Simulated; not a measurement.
# CuRh2O4: which magnetic order is lowest, part 3 of 3

A self-consistent run ends on one state, which hangs on the start. Several orders of CuRh2O4 are therefore started and their energies compared.

Plane-wave spin-polarised DFT; first run at PBE with U = 6 eV on Cu d and U = 2 eV on Rh d; each input names its own settings.

So far, largest site moment (μB): step 2 (order 1, typed as ferro ++++++) 0.436; step 6 (start 5: ferri +++−+−) 0.436; step 7 (order 6, typed as ferri +++−−−) 0.436; step 8 (start 7: ferro ++++++) 0.436; step 9 (start 8: antiferro +−+−+−) 0.453.

In doubt: couplings from runs with rigid moments are approximate, which bears on exchange couplings and what follows from them.

## 10. Run 9 (antiferro +−++−−)

Level of this step: PBE with U = 6 eV on Cu d and U = 2 eV on Rh d; plane-wave spin-polarised DFT, collinear, default PAW files, self-consistent single point.

An open shell under U can end in several orbital states, so this order is run again from the occupation matrices of the lowest run so far.

input.yaml

```yaml
crystal:
  lattice:
    - [-3.0878, 3.0878, 3.9503]
    - [3.0878, -3.0878, 3.9503]
    - [3.0878, 3.0878, -3.9503]
  atoms:
    - { symbol: Cu, position: [0.0, 0.0, 0.0], spin: 1.0 }
    - { symbol: Cu, position: [0.75, 0.25, 0.5], spin: -1.0 }
    - { symbol: Rh, position: [0.875, 0.625, 0.25], spin: 1.0 }
    - { symbol: Rh, position: [0.375, 0.625, 0.25], spin: 1.0 }
    - { symbol: Rh, position: [0.375, 0.625, 0.75], spin: -1.0 }
    - { symbol: Rh, position: [0.375, 0.125, 0.75], spin: -1.0 }
    - { symbol: O, position: [0.5856, 0.3663, 0.2193] }
    - { symbol: O, position: [0.1163, 0.397, 0.2807] }
    - { symbol: O, position: [0.147, 0.3663, 0.7807] }
    - { symbol: O, position: [0.1163, 0.8356, 0.7193] }
    - { symbol: O, position: [0.1644, 0.8837, 0.2807] }
    - { symbol: O, position: [0.6337, 0.4144, 0.7807] }
    - { symbol: O, position: [0.603, 0.8837, 0.7193] }
    - { symbol: O, position: [0.6337, 0.853, 0.2193] }
magnetization:
  spin_polarized: true
kpoints:
  mp_grid: { grid: [6, 6, 6] }
hamiltonian:
  xc: pbe
  hubbard:
    occupation_matrices:
      a0_more:
        matrix:
          - [0.9946, 0.0, 0.0, 0.0, 0.0]
          - [0.0, 0.9904, 0.0, 0.0, 0.0]
          - [0.0, 0.0, 0.9904, 0.0, 0.0]
          - [0.0, 0.0, 0.0, 0.9898, 0.0]
          - [0.0, 0.0, 0.0, 0.0, 0.9943]
      a0_less:
        matrix:
          - [0.9938, 0.0, 0.0, 0.0, 0.0]
          - [0.0, 0.9884, 0.0, 0.0, 0.0]
          - [0.0, 0.0, 0.9884, 0.0, 0.0]
          - [0.0, 0.0, 0.0, 0.5719, 0.0]
          - [0.0, 0.0, 0.0, 0.0, 0.994]
      a1_more:
        matrix:
          - [0.9946, 0.0, 0.0, 0.0, 0.0]
          - [0.0, 0.9904, 0.0, 0.0, 0.0]
          - [0.0, 0.0, 0.9904, 0.0, 0.0]
          - [0.0, 0.0, 0.0, 0.9898, 0.0]
          - [0.0, 0.0, 0.0, 0.0, 0.9943]
      a1_less:
        matrix:
          - [0.9938, 0.0, 0.0, 0.0, 0.0]
          - [0.0, 0.9884, 0.0, 0.0, 0.0]
          - [0.0, 0.0, 0.9884, 0.0, 0.0]
          - [0.0, 0.0, 0.0, 0.5719, 0.0]
          - [0.0, 0.0, 0.0, 0.0, 0.994]
      a2_more:
        matrix:
          - [0.4361, 0.0, 0.0674, -0.0185, 0.0]
          - [0.0, 0.9875, 0.0, 0.0, -0.0472]
          - [0.0674, 0.0, 0.9776, 0.0065, 0.0]
          - [-0.0185, 0.0, 0.0065, 0.9869, 0.0]
          - [0.0, -0.0472, 0.0, 0.0, 0.4238]
      a2_less:
        matrix:
          - [0.4345, 0.0, 0.046, -0.0167, 0.0]
          - [0.0, 0.9556, 0.0, 0.0, -0.0598]
          - [0.046, 0.0, 0.9403, 0.0048, 0.0]
          - [-0.0167, 0.0, 0.0048, 0.9734, 0.0]
          - [0.0, -0.0598, 0.0, 0.0, 0.4268]
      a3_more:
        matrix:
          - [0.4361, -0.0674, 0.0, 0.0185, 0.0]
          - [-0.0674, 0.9776, 0.0, 0.0065, 0.0]
          - [0.0, 0.0, 0.9875, 0.0, 0.0472]
          - [0.0185, 0.0065, 0.0, 0.9869, 0.0]
          - [0.0, 0.0, 0.0472, 0.0, 0.4238]
      a3_less:
        matrix:
          - [0.4345, -0.046, 0.0, 0.0167, 0.0]
          - [-0.046, 0.9403, 0.0, 0.0048, 0.0]
          - [0.0, 0.0, 0.9556, 0.0, 0.0598]
          - [0.0167, 0.0048, 0.0, 0.9734, 0.0]
          - [0.0, 0.0, 0.0598, 0.0, 0.4268]
      a4_more:
        matrix:
          - [0.4361, 0.0, -0.0674, -0.0185, 0.0]
          - [0.0, 0.9875, 0.0, 0.0, 0.0472]
          - [-0.0674, 0.0, 0.9776, -0.0065, 0.0]
          - [-0.0185, 0.0, -0.0065, 0.9869, 0.0]
          - [0.0, 0.0472, 0.0, 0.0, 0.4238]
      a4_less:
        matrix:
          - [0.4345, 0.0, -0.046, -0.0167, 0.0]
          - [0.0, 0.9556, 0.0, 0.0, 0.0598]
          - [-0.046, 0.0, 0.9403, -0.0048, 0.0]
          - [-0.0167, 0.0, -0.0048, 0.9734, 0.0]
          - [0.0, 0.0598, 0.0, 0.0, 0.4268]
      a5_more:
        matrix:
          - [0.4361, 0.0674, 0.0, 0.0185, 0.0]
          - [0.0674, 0.9776, 0.0, -0.0065, 0.0]
          - [0.0, 0.0, 0.9875, 0.0, -0.0472]
          - [0.0185, -0.0065, 0.0, 0.9869, 0.0]
          - [0.0, 0.0, -0.0472, 0.0, 0.4238]
      a5_less:
        matrix:
          - [0.4345, 0.046, 0.0, 0.0167, 0.0]
          - [0.046, 0.9403, 0.0, -0.0048, 0.0]
          - [0.0, 0.0, 0.9556, 0.0, -0.0598]
          - [0.0167, -0.0048, 0.0, 0.9734, 0.0]
          - [0.0, 0.0, -0.0598, 0.0, 0.4268]
    sites:
      - { site: 0, l: d, u_eff: 6.0, starting_ns: [{ spin: up, occupation_matrix: a0_more }, { spin: down, occupation_matrix: a0_less }] }
      - { site: 1, l: d, u_eff: 6.0, starting_ns: [{ spin: up, occupation_matrix: a1_less }, { spin: down, occupation_matrix: a1_more }] }
      - { site: 2, l: d, u_eff: 2.0, starting_ns: [{ spin: up, occupation_matrix: a2_more }, { spin: down, occupation_matrix: a2_less }] }
      - { site: 3, l: d, u_eff: 2.0, starting_ns: [{ spin: up, occupation_matrix: a3_more }, { spin: down, occupation_matrix: a3_less }] }
      - { site: 4, l: d, u_eff: 2.0, starting_ns: [{ spin: up, occupation_matrix: a4_less }, { spin: down, occupation_matrix: a4_more }] }
      - { site: 5, l: d, u_eff: 2.0, starting_ns: [{ spin: up, occupation_matrix: a5_less }, { spin: down, occupation_matrix: a5_more }] }
scf:
  occupations: { method: fermi_dirac, width: 0.1 }
  lower_state_search: "off"
checkpoint:
  write: ground.run
  compress: false
  write_wavefunctions: false
  write_every: 100000
```

Launch:

```
> dft run input.yaml --threads 4 --pin off --max-ram 15360MiB --backend cpu --events-out ev --progress --plain --runs-dir out
```

Numbers of over 12 decimals in the logs are rounded to 6 here.

The program printed:

```text
[...]
Crystal: 14 atoms, lattice volume = 150.657 Å³
Basis set: ecut = 420 eV, 2941 PW (Γ)
Bands: 96, of which v1, the nominal top of the filled ones, is band 77 counted from 1 (76 counted from 0)
Symmetry: 2 space group operations
[...]
k-points: 68 of 216 (time reversal used)
[...]
Starting moments: Σ|m| = 6 μB on 6 of 14 sites
[...]
Free energy (F): -43383.794339 eV
[...]
Internal energy: -43383.659436 eV  (E = F + TS)
E sigma→0 (E₀):  -43383.726888 eV
Entropy (-TS):   -0.134903 eV (-9.636 meV/atom)
Fermi energy:    12.775105 eV
[...]
--- Specified on-site occupations, and those of the state reported ---
  electrons in the specified blocks: 49.1620 specified, 49.1343 found
[...]
and 4 further, of a largest change up to 0.0212
Occupation matrices written to <dir>
[key lines of the parts left out:]
SCF converged after 23 iterations
Magnetization: 0.0000 μB (77.0000 up, 77.0000 down)
```

The job ended after 2 min (4 threads of Arm Neoverse V1, shared host; peak memory 1.8 GiB; 8.1 min of CPU time).

The run ends antiferromagnetic, with moments up to 0.453 μB; some typed moments fell under 0.15 μB, 2.08 meV an atom above the first run in free energy.

It ends on the same state as the earlier run of this order.

## 11. Ranking

Lowest of the starts tried; no proof of the ground state; magnetic atoms are those with over 0.1 μB in the lowest state with moments; «order kept» is no where a typed moment turned over or fell under 0.15 μB. Ranking, by row:

```csv
typed order,final state,order kept,energy over the lowest (meV an atom),energy (meV a magnetic atom),largest moment (μB),net moment (μB a cell),atoms
ferri +++-+-,ferromagnetic,no,0,0,0.436,1.811,14
ferri +++---,ferromagnetic,no,0,0,0.436,1.811,14
ferro ++++++,ferromagnetic,no,0,0,0.436,1.811,14
antiferro +-+-+-,antiferromagnetic,no,2.081,14.57,0.453,0,14
antiferro +-++--,antiferromagnetic,no,2.081,14.57,0.453,0,14
```

## 12. Outcome

```yaml
lowest_state_found: ferromagnetic (typed ferri +++−+−)
largest_site_moment_in_that_state: 0.436 μB
net_moment_a_cell_in_that_state: 1.81 μB
next_state: antiferromagnetic, 14.6 meV a magnetic atom higher
```

In words: Of the runs that finished, the ferromagnetic state from the start «ferri +++−+−» lies lowest, with moments up to 0.436 μB, 15 meV a magnetic atom below the next, an antiferromagnetic state. A coupling run on the lowest state with moments reads a negative rotation (-4.9 meV a cell at q = (0.00, -0.50, -0.50) of its cell, a point of a coarse mesh), so another order, collinear or not, may lie lower; for orders in the ranking the self-consistent energies outweigh this reading. These are free energies at a smearing of 0.1 eV; extrapolated to zero width the step to the next state is 17.2 meV a magnetic atom.

Caveats: Only 2 distinct collinear end states were compared; further patterns, canted and longer-period orders are not in the ranking. Computed site moments are spin alone, inside a sphere; measured ones hold the orbital part as well. The cell is a database entry; whether it is the phase that this substance takes at low temperature was not checked, so the results belong to this structure alone. The program's own search for lower states was off in the run that this rests on.

Comparison with the measured values:

```
        quantity  measured  PBE with U = 6 eV on Cu d and U = 2 eV on Rh d
moment (Cu) (μB)      0.56                                  0.44 (-22.2 %)
```

Measured values from arxiv:1706.05881 (2017).

Verdict: The moment is off by -22.2 %. No cell relaxation is part of this session.

[Logs and program files are shortened in this print: banners, set-up blocks, solver, clock and traceback lines can be left out without a mark of their own.]

[Logs are printed without paths, hosts, clocks, repeated set-up lines and the standing remarks that a program may print on its own settings, such as how far it seeks lower states.]

[Hosts, paths, dates, database ids (printed as entryN), source tags and the programs' standing remarks are cut or masked in the printed files.]

[Where a cell is said to come from a database of computed structures, the database is the Materials Project.]
